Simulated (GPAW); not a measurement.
**AlAs: converging an optical spectrum**

Aim: the k-mesh of the sum at mesh points that the static response and the spectrum of AlAs need.

Calculated with GPAW 26.7.0; DFT, PBE, plane-wave PAW (GPAW data sets), scalar-relativistic, RPA, optical limit.

Most raw output is cut from this account.

## (1) The starting structure

The structure is cubic, space group F-43m (No. 216). Conventional cell: a = 5.661 Å, b = 5.661 Å, c = 5.661 Å, α = 90.00°, β = 90.00°, γ = 90.00°. As has 4 Al at 2.45 Å nearest. Nearest to Al lie 4 As at 2.45 Å. Farther neighbours are not listed.

## (2) Ground state

First the ground state: is it a metal or has it a gap?

The input, gs.py:

```python
from ase import Atoms
from ase.dft.bandgap import bandgap
from gpaw import GPAW, PW, FermiDirac

atoms = Atoms(['As', 'Al'],
              cell=[[0.000000000000, 2.830400000000, 2.830400000000],
                    [2.830400000000, 0.000000000000, 2.830400000000],
                    [2.830400000000, 2.830400000000, 0.000000000000]],
              scaled_positions=[[0.750000000000, 0.750000000000, 0.750000000000],
                                [0.000000000000, 0.000000000000, 0.000000000000]],
              pbc=[True, True, True])
atoms.calc = GPAW(mode=PW(550), xc='PBE', kpts={'size': (7, 7, 7), 'gamma': True},
                  occupations=FermiDirac(0.05), maxiter=150, txt='gs.txt')
print('energy (eV)', atoms.get_potential_energy())
print('Fermi level (eV)', atoms.calc.get_fermi_level())
print('valence electrons', atoms.calc.get_number_of_electrons())
print('gap (eV)', bandgap(atoms.calc, output=None)[0])
print('direct gap (eV)', bandgap(atoms.calc, direct=True, output=None)[0])
atoms.calc.write('gs.gpw')
```

The run is started by

```console
> OMP_NUM_THREADS=1 python gs.py
```

Elapsed: 4.3 s, on 1 thread of Arm Neoverse V2, shared host; peak memory 0.14 GiB.

There is a gap, 1.54 eV on this mesh (points off the mesh can give less), so no carriers' term is needed.

## (3) Bands for the response

The response needs many more empty bands than the density does.

The input, nscf.py:

```python
from ase.dft.bandgap import bandgap
from gpaw import GPAW, FermiDirac

calc = GPAW('gs.gpw').fixed_density(kpts={'size': (13, 13, 13), 'gamma': True}, nbands=37, convergence={'bands': 31},
                                    occupations=FermiDirac(0.001), txt='nscf.txt')
print('gap (eV)', bandgap(calc, output=None)[0])
print('direct gap (eV)', bandgap(calc, direct=True, output=None)[0])
print('top band over the Fermi level (eV)', min(calc.get_eigenvalues(kpt=k)[30] for k in range(len(calc.get_ibz_k_points()))) - calc.get_fermi_level())
calc.write('full.gpw', mode='all')
```

The run is started by

```console
> OMP_NUM_THREADS=1 python nscf.py
```

It took 84 s on 1 thread; peak memory 0.23 GiB.

## (4) Dielectric function, RPA

Transitions between filled and empty bands, summed over the zone, give the optical response, so mesh, band count and broadening shape it.

The induced potential is part of this response.

The input, df.py:

```python
from gpaw.response.df import DielectricFunction

df = DielectricFunction('full.gpw', frequencies={'type': 'nonlinear', 'domega0': 0.03, 'omega2': 8},
                        ecut=70,
                        eta=0.12,
                        nbands=31,
                        txt='df.txt')
for direction in ['x']:
    df.get_dielectric_function(xc='RPA', direction=direction, filename=f'df_{direction}.csv')
```

The run is started by

```console
> OMP_NUM_THREADS=1 python df.py
```

Elapsed: 7.5 s, on 1 thread; peak memory 0.28 GiB.

Values under the direct gap are tails of Lorentzian lines. Table of Im ε, E ∥ x by photon energy; read off at these points:

photon energy (eV), Im ε, E ∥ x and a bar:
```
     0.00        0.0 
     0.50        0.1 
     1.00        0.1 
     1.50        0.2 
     2.00        0.7 #
     2.50        1.6 ##
     3.00        6.8 ########
     3.50        9.3 ###########
     4.00       16.7 ###################
     4.20       25.7 ##############################
     4.50       15.0 ##################
     4.75       18.6 ######################
     5.00       12.5 ###############
     5.50       10.3 ############
     6.00        6.7 ########
     6.50        5.9 #######
     7.00        4.3 #####
     7.50        3.3 ####
     8.00        2.9 ###
     8.50        2.2 ###
     9.00        2.2 ###
     9.50        1.8 ##
    10.00        1.5 ##
    10.50        1.2 #
    11.00        1.0 #
    11.50        0.7 #
    12.00        0.7 #
    12.50        0.5 #
    13.00        0.4 
    13.50        0.4
```

## (5) K-mesh of the sum at mesh points

A plain sum over mesh points converges slowly, because sharp features of the joint density of states are sampled at few places.

df.py is that of step 4.

Each run of this series follows a band step on its own mesh, and only the first axis is run.

```
k-mesh of the sum at mesh points  electronic dielectric constant ε∞, mean over x, y and z (by symmetry where fewer were run)  against the last (%)  curve against the last (%)     time  memory (GiB)
                           5×5×5                                                                                       11.39                +33.59                        55.8     14 s          0.27
                           6×6×6                                                                                       10.05                +17.91                        45.4     21 s          0.27
                           8×8×8                                                                                       8.975                 +5.29                        29.3     34 s          0.27
                           9×9×9                                                                                       8.772                 +2.90                        22.3     40 s          0.27
                        11×11×11                                                                                       8.601                 +0.89                        15.1     62 s          0.27
                        13×13×13                                                                                       8.547                 +0.27                        16.0     91 s          0.28
                        15×15×15                                                                                        8.53                 +0.06                        10.9  2.1 min          0.28
                        17×17×17                                                                                       8.525                 +0.00                         0.0  2.9 min          0.29
```

The curve's departure is the area between Im ε of a run and of the last, over the area under the last, as far as both reach. Times are for 1 thread of Arm Neoverse V2, shared host, the bands' step included.

The Im ε has structure finer than the step of the table below, so its rows give means over 0.5 eV, whole bins alone (the curve runs from 0 to 14.0 eV). Peaks (eV: height): 5×5×5 3.10: 30.6, 4.33: 52.8; 11×11×11 4.24: 23.8; 17×17×17 4.38: 24.7.

The runs together. Table of Im ε by photon energy; means over each step:

```
photon energy (eV)  5×5×5  11×11×11  17×17×17
               0.5  0.105    0.0525    0.0503
               1.0  0.261     0.120     0.113
               1.5  0.711     0.244     0.217
               2.0   4.56     0.782     0.544
               2.5   3.13      1.69      1.54
               3.0   20.1      6.07      5.43
               3.5   9.02      9.09      9.75
               4.0   20.9      17.0      15.9
               4.5   27.9      17.3      20.6
               5.0   7.82      13.3      10.6
               5.5   7.63      11.2      10.7
               6.0   4.08      6.22      7.58
               6.5   2.48      5.46      5.44
               7.0   3.38      4.65      4.57
               7.5   4.70      3.59      3.24
               8.0   5.26      3.12      3.10
               8.5   4.13      2.08      2.30
               9.0   2.56      2.17      2.09
               9.5   1.27      1.61      1.74
              10.0  0.523      1.68      1.45
              10.5  0.758      1.08      1.26
              11.0   1.54      1.01     0.923
              11.5  0.729     0.713     0.764
              12.0  0.486     0.671     0.637
              12.5  0.526     0.498     0.522
              13.0  0.349     0.431     0.420
              13.5  0.293     0.350     0.383
```

From 11×11×11 on, the result stays within 1 % of the last run, at 36 % of its time. The curve still moves by 11 % between the last two runs.

## (6) Outcome

```json
{
  "k-mesh of the sum at mesh points": "11×11×11 (8.601, 62 s)"
}
```

Settings that hold the static response within 1 %: k-mesh of the sum at mesh points: 11×11×11. The cheapest run is off by 33.6 %. The other settings weren't varied here. Convergence concerns the numerics only. Excitons and phonon-assisted transitions are missing; PBE gaps are as a rule too small, which pulls the onset down and ε∞ up. The sum runs over mesh points, so small or evenly spaced maxima can still be ripples of the mesh.

[Machine, clock and banner lines and Python warnings are left out of the logs.]

[Logs are printed without paths, hosts, clocks, repeated set-up lines and the standing remarks that a program may print on its own settings, such as how far it seeks lower states.]

[Hosts, paths, dates, database ids (printed as entryN), source tags and the programs' standing remarks are cut or masked in the printed files.]
